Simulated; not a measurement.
# Effective band structure of GdTl3

Wanted: the spectral function A(k,E) of GdTl3 along the parent's path. Spin–orbit coupling is left out of the bands unless a step names it.

Method: DFT, LDA+U, plane-wave PAW, default files, scalar-relativistic.

### Step 1. Starting point

It takes space group Pm-3m (No. 221, cubic). Conventional cell: a = 4.690 Å, b = 4.690 Å, c = 4.690 Å, α = 90.00°, β = 90.00°, γ = 90.00°. Nearest to Tl lie 8 Tl at 3.32 Å and 4 Gd at 3.32 Å. Gd has 12 Tl at 3.32 Å nearest. Farther neighbours are not listed.

As a file:

```cif
data_structure
_symmetry_space_group_name_H-M 'P 1'
_symmetry_Int_Tables_number 1
_cell_length_a 4.6900
_cell_length_b 4.6900
_cell_length_c 4.6900
_cell_angle_alpha 90.000
_cell_angle_beta 90.000
_cell_angle_gamma 90.000
_cell_volume 103.16
loop_
_atom_site_label
_atom_site_type_symbol
_atom_site_fract_x
_atom_site_fract_y
_atom_site_fract_z
_atom_site_occupancy
Tl1 Tl 0.50000 0.50000 0.00000 1
Tl2 Tl 0.50000 0.00000 0.50000 1
Tl3 Tl 0.00000 0.50000 0.50000 1
Gd4 Gd 0.00000 0.00000 0.00000 1
```

### Step 2. Effective bands

The supercell folds the bands of 4 small cells together. Projecting each state on the small cell's wave vectors undoes that and gives the initial-state part of what angle-resolved photoemission maps, without matrix elements.

Input file input.yaml:

```yaml
crystal:
  lattice:
    - [4.69, 0.0, 0.0]
    - [0.0, 4.69, 0.0]
    - [0.0, 0.0, 4.69]
  atoms:
    - { symbol: Tl, position: [0.5, 0.5, 0.0] }
    - { symbol: Tl, position: [0.5, 0.0, 0.5] }
    - { symbol: Tl, position: [0.0, 0.5, 0.5] }
    - { symbol: Gd, position: [0.0, 0.0, 0.0], spin: 7.0 }
magnetization:
  spin_polarized: true
kpoints:
  mp_grid: { grid: [8, 8, 8] }
  band_path:
    path:
      - [[0.0, 0.0, 0.0], [0.0, 0.5, 0.0], [0.5, 0.5, 0.0], [0.0, 0.0, 0.0], [0.5, 0.5, 0.5], [0.0, 0.5, 0.0]]
      - [[0.5, 0.5, 0.5], [0.5, 0.5, 0.0]]
    npoints: 8
scf:
  occupations: { method: fermi_dirac, width: 0.05 }
  n_extra_bands: 10
hamiltonian:
  xc: lda
  pseudopotentials: { kind: paw }
  hubbard: [{ species: Gd, l: f, u_eff: 6 }]
output:
  forces: true
  stress: true
  dos:
    projected: true
    de: 0.05
    e_range: [-30, 12]
    nscf_kmesh: { grid: [10, 10, 10] }
  fatbands: true
  eigenstates:
    kpoints:
      - [0.0, 0.0, 0.0]
      - [0.0, 0.08333333, 0.0]
      - [0.0, 0.16666667, 0.0]
      - [0.0, 0.25, 0.0]
      - [0.0, 0.33333333, 0.0]
      - [0.0, 0.41666667, 0.0]
      # [... 44 more points ...]
      - [0.16666667, 0.0, 0.0]
      - [0.08333333, 0.0, 0.0]
    e_range: [-9.0, 4.0]
    unfold: { supercell_matrix: [[-1, 1, 1], [1, -1, 1], [1, 1, -1]] }
```

The run is started by

```console
dft run input.yaml --threads 2 --pin off --max-ram 6144MiB --backend cpu --events-out ev --progress --plain --runs-dir out
```

Numbers of over 12 decimals in the logs are rounded to 6 here.

Output:

```text
Tl: projections on atomic orbitals take those of the free atom [Xe 4f14] 5d10 6s2 6p1, of charge +0.00 (hamiltonian.pseudopotentials.projection_atoms); the dataset's partial waves leave at most 3.0e-5 of an orbital's norm unspanned inside its sphere
Gd: projections on atomic orbitals take those of the free atom [Kr 4d10] 4f7 5s2 5p6 5d1 6s2, of charge +0.00 (hamiltonian.pseudopotentials.projection_atoms); the dataset's partial waves leave at most 2.5e-4 of an orbital's norm unspanned inside its sphere
scf.n_extra_bands = 10 over 29 filled bands (N_el = 57.0): the run solves 39 bands
Engine: dft, aarch64-unknown-linux-gnu
Pseudopotentials: kind: paw
Pseudopotential: Tl, paw, valence charge 13, recommended cutoff 420 eV (normal), Tl.paw
Pseudopotential: Gd, paw, valence charge 18, recommended cutoff 420 eV (normal), Gd.paw
Functional definition: SPW92
  exchange = slater_x
  correlation = pw_c
Crystal: 4 atoms, lattice volume = 103.162 Å³
Basis set: ecut = 420 eV, 2007 PW (Γ)
Bands: 39, of which v1, the nominal top of the filled ones, is band 29 counted from 1 (28 counted from 0)
Symmetry: 48 space group operations
Space group: Pm-3m (ITA 221), of the structure as read, at distance tolerance 4.7e-5 Å
Magnetic group: BNS 221.92 (UNI 1594), of the structure as read, at distance tolerance 4.7e-5 Å
k-points: 35 of 512
Non-local potential: Tl, projectors of the file, l = 0: 2, l = 1: 2, l = 2: 2, l = 3: 1
Non-local potential: Gd, projectors of the file, l = 0: 3, l = 1: 2, l = 2: 2, l = 3: 3
PAW form: soft (Blöchl's): semilocal exchange-correlation on the pseudo side does not see the compensation charge
PAW frozen core: Tl, regenerated for the run's functional, and the local potential with it (the file was generated under x = pbe(κ = 0.804, μ = 0.219515), c = pbe(β = 0.066725))
PAW frozen core: Gd, regenerated for the run's functional, and the local potential with it (the file was generated under x = pbe(κ = 0.804, μ = 0.219515), c = pbe(β = 0.066725))
PAW one-centre angular grid: Tl, 590 points (default); XC on 64 Gauss nodes
PAW one-centre angular grid: Gd, 590 points (default); XC on 64 Gauss nodes
Initial density: superposition of atomic densities (chi_scale 0.1, normalization cell)
Starting moments: Σ|m| = 7 μB on 1 of 4 sites
Initial wavefunctions: pseudopotential atomic-orbital guess
Functional: x = slater, c = lda
iter 1 solved again at ethr=2.30e-3 eV; its pass at ethr=3.10e-3 eV (dr2=1.31e0 eV) is discarded
SCF iter   1: F=—  HF=-42567.374828 eV  |F-HF|=—  |Δ(HF+E_count)|=         —  Δρ=3.00e-2 (↑1.45e-2 ↓3.00e-2)  dr2=1.32e0  dr2_m=2.64e-1  M=7.114 μB ∫|m|=7.184 μB  β_m=0.30  ethr=2.30e-3  ⟨swp⟩=1.0  Hψ=13780  notcnv=0
Mixer restart at iter 1: flushing history
preconditioner: auto → Kerker (q_TF=auto, 2.471 Å⁻¹)  [metal: Δε(μ)=0.053 eV  Ē_g=12.386 eV  σ=0.050 eV  W_gap=0.24  n_scr=26 (ndim 8)  ℏωp=27.1 eV  f_vac=0.000  D(μ)=2.06/eV (n_scr^D=18)]
spin=Collinear: Kerker preconditioning applied to the charge; magnetization (m = ρ↑ − ρ↓) channel mixes plain (no charge-response kernel on spin).
SCF iter   2: F=—  HF=-42567.461386 eV  |F-HF|=—  |Δ(HF+E_count)|=   8.66e-2  Δρ=2.43e-2 (↑1.08e-2 ↓2.43e-2)  dr2=7.37e-1  dr2_m=1.87e-1  M=7.150 μB ∫|m|=7.226 μB  β_m=0.56  ethr=2.30e-3  ⟨swp⟩=1.7  Hψ=3169  notcnv=0
SCF iter   3: F=—  HF=-42567.895755 eV  |F-HF|=—  |Δ(HF+E_count)|=   4.34e-1  Δρ=3.44e-3 (↑2.12e-3 ↓3.44e-3)  dr2=3.36e-2  dr2_m=1.77e-3  M=7.214 μB ∫|m|=7.305 μB  β_m=0.66  ethr=1.29e-3  ⟨swp⟩=2.7  Hψ=6171  notcnv=0  defer=48
SCF iter   4: F=—  HF=-42567.884327 eV  |F-HF|=—  |Δ(HF+E_count)|=   1.14e-2  Δρ=9.31e-4 (↑9.31e-4 ↓9.22e-4)  dr2=5.90e-3  dr2_m=8.39e-6  M=7.215 μB ∫|m|=7.310 μB  β_m=0.83  ethr=5.89e-5  ⟨swp⟩=2.1  Hψ=5703  notcnv=0  defer=61
SCF iter   5: F=—  HF=-42567.884169 eV  |F-HF|=—  |Δ(HF+E_count)|=   1.58e-4  Δρ=5.31e-4 (↑5.08e-4 ↓5.31e-4)  dr2=1.18e-3  dr2_m=5.17e-7  M=7.216 μB ∫|m|=7.313 μB  β_m=0.77  ethr=1.04e-5  ⟨swp⟩=2.2  Hψ=5157  notcnv=0  defer=60
SCF iter   6: F=—  HF=-42567.883972 eV  |F-HF|=—  |Δ(HF+E_count)|=   1.97e-4  Δρ=1.78e-4 (↑1.30e-4 ↓1.78e-4)  dr2=1.73e-4  dr2_m=6.23e-6  M=7.215 μB ∫|m|=7.312 μB  β_m=0.78  ethr=2.07e-6  ⟨swp⟩=2.0  Hψ=5280  notcnv=0  defer=63
SCF iter   7: F=—  HF=-42567.883889 eV  |F-HF|=—  |Δ(HF+E_count)|=   8.28e-5  Δρ=6.28e-5 (↑6.10e-5 ↓6.28e-5)  dr2=4.68e-5  dr2_m=9.13e-8  M=7.215 μB ∫|m|=7.312 μB  β_m=0.89  ethr=3.04e-7  ⟨swp⟩=2.0  Hψ=3428  notcnv=0  defer=60
SCF iter   8: F=—  HF=-42567.883878 eV  |F-HF|=—  |Δ(HF+E_count)|=   1.13e-5  Δρ=2.64e-5 (↑2.15e-5 ↓2.64e-5)  dr2=5.99e-6  dr2_m=4.08e-8  M=7.215 μB ∫|m|=7.312 μB  β_m=0.95  ethr=8.22e-8  ⟨swp⟩=2.2  Hψ=3563  notcnv=0  defer=60
SCF iter   9: F=—  HF=-42567.883877 eV  |F-HF|=—  |Δ(HF+E_count)|=   9.27e-7  Δρ=4.15e-6 (↑4.02e-6 ↓4.15e-6)  dr2=1.56e-7  dr2_m=4.75e-11  M=7.215 μB ∫|m|=7.312 μB  β_m=0.97  ethr=1.05e-8  ⟨swp⟩=2.0  Hψ=3213  notcnv=0  defer=60
SCF iter  10: F=-42567.883877 eV  HF=-42567.883877 eV  |F-HF|=1.48e-9  |Δ(HF+E_count)|=   2.07e-8  Δρ=1.08e-6 (↑9.93e-7 ↓1.08e-6)  dr2=5.46e-9  dr2_m=8.82e-12  M=7.215 μB ∫|m|=7.312 μB  ethr=1.75e-10  ⟨swp⟩=6.6  Hψ=12009  notcnv=0
SCF 1 converged in 10 iterations: F = -42567.883877 eV  dr2 = 5.46e-9
  greatest PAW one-centre occupation: 0.997 electrons in one spin orbital (limit 2), on the Gd atom at site 3 (counted from 0), in its partial waves of l = 0
NSCF: frozen V_eff on 50 k-points
NSCF: frozen V_eff on 56 k-points
[...]
SCF converged after 10 iterations
Magnetization: 7.2152 μB (32.1076 up, 24.8924 down)
Absolute magnetization: 7.3118 μB (∫|ρ↑−ρ↓|, with the PAW one-centre terms)
Spin contamination: 0.0225 ħ² per cell (⟨S²⟩ above its minimum at these occupations)
Per-site moments (μB) at R_I (Å): [(-0.00528314, 1.367986), (-0.00528314, 1.367986), (-0.00528314, 1.367986), (7.147291, 1.367986)]
Free energy (F): -42567.883877 eV
Harris-Foulkes:  -42567.883877 eV  (|F-HF|=1.48e-9)
Internal energy: -42567.872240 eV  (E = F + TS)
E sigma→0 (E₀):  -42567.878058 eV
Entropy (-TS):   -0.011636 eV (-2.909 meV/atom)
Fermi energy:    12.707152 eV
--- Per-component energies (eV) ---
  E_band       = 54.896528
  E_kinetic    = 1410.922807
  E_local      = -4393.429291  (includes V_loc(G=0)·N_el)
  E_nonlocal   = 1254.959288
  E_hartree    = 1712.496804
  E_xc         = -919.725104
  E_vxc        = -684.307084  (∫ρ·V_xc dr)
  E_hubbard    = 0.059533  (on-site DFT+U / exact-exchange correction)
  E_vhub       = -20.920836  (the Hubbard potential's part of the band-sum identity)
  E_paw        = -35852.151980  (= ΣΔE_a)
  E_vpaw       = -937.318040  (= ΣTr[D̂ρ^β])
  E_aug_tail   = 0.000097  (compensation charges beyond the density's cutoff)
  E_ewald      = -5781.858745
  E_core_change = 0.854351  (= ΣΔE_core)
  E_smearing   = -0.011636  (= −TS)
  E_closure    = -0.000000  (closes the sum)
  Σ components = -42567.883877   (vs F -42567.883877, Δ=0.00e0)
--- Forces (eV/Å), atoms counted from 1 ---
  atom   1  Tl     0.00000000    -0.00000000    -0.00000000
  atom   2  Tl     0.00000000    -0.00000000    -0.00000000
  atom   3  Tl     0.00000000     0.00000000    -0.00000000
  atom   4  Gd     0.00000000     0.00000000    -0.00000000
  max |Σ_I F_I| component: 1.16e-28 eV/Å
--- Stress (GPa, compression-positive) ---
       -2.175704       0.000000       0.000000
        0.000000      -2.175704       0.000000
        0.000000       0.000000      -2.175704
  P = ⅓ Tr σ = -2.1757 GPa (-21.757 kbar)
--- Band table (eV; the first three rows and the last of 70) ---
  k-point 0 ↑: bands = [... 25 lower, 4.1867, 4.1890, 8.7007, 8.7007, 11.4169, 11.4169, 11.4169, 14.6930, ... 6 higher]
  k-point 1 ↑: bands = [... 25 lower, 4.1882, 4.1899, 8.1018, 8.7703, 11.4308, 11.4308, 11.8385, 14.3186, ... 6 higher]
  k-point 2 ↑: bands = [... 25 lower, 4.1932, 4.1932, 6.9542, 8.9687, 11.4290, 11.4290, 12.5653, 13.0940, ... 6 higher]
  k-point 34 ↓: bands = [... 25 lower, 10.8187, 15.1929, 15.1929, 15.1929, 15.2293, 15.2293, 15.2293, 15.2835, ... 6 higher]
Occupation matrices written to <dir>
```

The job ended after 39 s (2 threads of Arm Neoverse V1, shared host; peak memory 0.62 GiB; 75 s of CPU time).

In the SCF lines HF is the Harris–Foulkes energy and dr2 the Hartree energy of the density residual, in eV; the loop may stop once dr2 is under the threshold and the program's other checks hold. Hψ counts applications of the Hamiltonian.

This step gave:

| Property | Result |
| --- | --- |
| free energy | -42567.8839 eV |
| energy at zero smearing | -42567.8781 eV |
| smearing term TS | 0.01164 eV |
| Fermi energy | 12.71 eV |
| magnetization | 7.215 μB |
| absolute magnetization | 7.312 μB |
| site moments | -0.005283, -0.005283, -0.005283, 7.147 μB |
| symmetry operations | 48 |
| pressure | -2.176 GPa |
| zero of energy | Fermi level |
| share of occupied states in no projected shell | 0.0011 of the occupied states in the window |
| DOS at the Fermi level | 1.752 states/eV/cell |

A(k,E), total, spin up over k along the path and E. Zero: Fermi level.

Ten even steps from '_' (0.00 eV⁻¹) to '@' (3.38 eV⁻¹), each cell a mean:
```
____________..__..::..____..____________........____..____..
..__......::::__::::::----....__..__..::----::--::........::
--....::..::==--....__::....__..::::::..______....::--....==
__..____::::__..____..__....______..____________......::::__
______..______..______..______________..________________..__
________..____________________________________________..____
________________..__::____________________________..__..____
__________..____..----....________________________....______
____________====++==____________________..______..--========
__________________________________________::..::==..________
____________________..____________________....::____________
____________________________________________________________
______________________..____________________________::::____
____________::..________________________________________..::
____________________________________________________________
__________..______..____________________________..__________
__________..________..______________________::::____________
________..____________::..________________......____________
________..________________________________..________________
______....______________..______________..__________________
______..________________....__________....__________________
######@@##################@@##########@@####################
```
Columns: k along the path (Å⁻¹) from 0 to 6.01 (not evenly spaced); rows upwards: E (eV) from -8.71 to 3.46.

A(k,E), total, spin dn over k along the path and E. Zero: Fermi level.

Ten even steps from '_' (0.00 eV⁻¹) to '@' (3.55 eV⁻¹), each cell a mean:
```
..........::::------::----::::::....::::::::..::::::::....::
##@@%%%%@@@@%%########****##############****##**##**##%%@@%%
::..__....::==--....::----::....::::..::::......::--....::==
______::::..__________________________..____________--::::__
______________..______..____________________________________
________..__________..______________________________________
____________________::::..________________________..__..____
__________..____--++..____________________________..::______
____________--==--..____________________..______::::----====
__________________________________________----::::__________
____________________..________________________..____________
____________________________________________________________
____________________________________________________::::____
____________::::__________________________________..____..--
________________..__________________________________________
__________..______..____________________________..__________
__________..________..______________________--..____________
________..____________::..________________..________________
__________________________________________..________________
______..________________::______________::__________________
__________________________..____________..__________________
____..::__________________::__________::____________________
```
Columns: k along the path (Å⁻¹) from 0 to 6.01 (not evenly spaced); rows upwards: E (eV) from -8.71 to 3.46.

The electronic bands at the labelled points (eV, zero at the Fermi level; # counts the bands kept):

```csv
point,up #27,up #28,up #29,up #30,down #20,down #21,down #22,down #23
Γ,-1.30,-1.30,1.98,1.98,-1.25,-1.25,2.23,2.23
halfway,-1.29,-0.15,0.38,1.65,-1.14,0.02,0.64,1.76
X,-1.37,-0.93,0.95,1.92,-1.12,-0.56,1.33,1.75
halfway,-0.96,0.20,0.24,0.63,-0.67,0.29,0.58,0.89
M,-0.43,-0.43,1.11,2.02,-0.02,-0.02,1.15,2.06
halfway,-1.05,-0.92,0.44,1.29,-0.86,-0.61,0.86,1.68
Γ,-1.30,-1.30,1.98,1.98,-1.25,-1.25,2.23,2.23
halfway,-0.88,-0.88,1.22,1.84,-0.61,-0.61,1.32,1.93
R,-2.08,-2.08,-2.08,2.34,-1.90,-1.90,-1.90,2.48
halfway,-1.87,-1.67,0.28,1.88,-1.66,-1.44,0.44,2.07
X,-1.37,-0.93,0.95,1.92,-1.12,-0.56,1.33,1.75
jump to R,-2.08,-2.08,-2.08,2.34,-1.90,-1.90,-1.90,2.48
halfway,-1.58,-1.34,-1.34,2.27,-1.61,-1.11,-1.11,2.42
M,-0.43,-0.43,1.11,2.02,-0.02,-0.02,1.15,2.06
```

Of the projections kept (Tl s, Tl p, Tl d, Gd s, Gd d, Gd f, not projected), the largest for each band there; the rest of the weight can lie on other orbitals:

```csv
point,up #27,up #28,up #29,up #30,down #20,down #21,down #22,down #23
Γ,Tl p 0.98,Tl p 0.98,Gd d 0.96,Gd d 0.96,Tl p 0.96,Tl p 0.96,Gd f 0.85,Gd f 0.85
X,Tl p 0.50,Gd d 0.71,Gd d 0.30,Gd d 0.97,Tl p 0.57,Gd d 0.66,Tl s 0.32,Tl p 0.65
M,Gd d 0.67,Gd d 0.67,Tl p 0.65,Gd d 0.94,Gd d 0.60,Gd d 0.60,Tl p 0.64,Gd f 0.55
Γ,Tl p 0.98,Tl p 0.98,Gd d 0.96,Gd d 0.96,Tl p 0.96,Tl p 0.96,Gd f 0.85,Gd f 0.85
R,Tl p 0.96,Tl p 0.96,Tl p 0.96,Gd s 0.96,Tl p 0.95,Tl p 0.95,Tl p 0.95,Gd f 0.99
X,Tl p 0.50,Gd d 0.71,Gd d 0.30,Gd d 0.97,Tl p 0.57,Gd d 0.66,Tl s 0.32,Tl p 0.65
```

(Part 1 of 2 ends here.)

[Logs are printed without paths, hosts, clocks, repeated set-up lines and the standing remarks that a program may print on its own settings, such as how far it seeks lower states.]

[Hosts, paths, dates, database ids (printed as entryN), source tags and the programs' standing remarks are cut or masked in the printed files.]

[Maps of the electrostatic potential energy from the program leave out the sawtooth potential of an applied field or a dipole correction, so their vacuum need not be flat; work functions include it.]
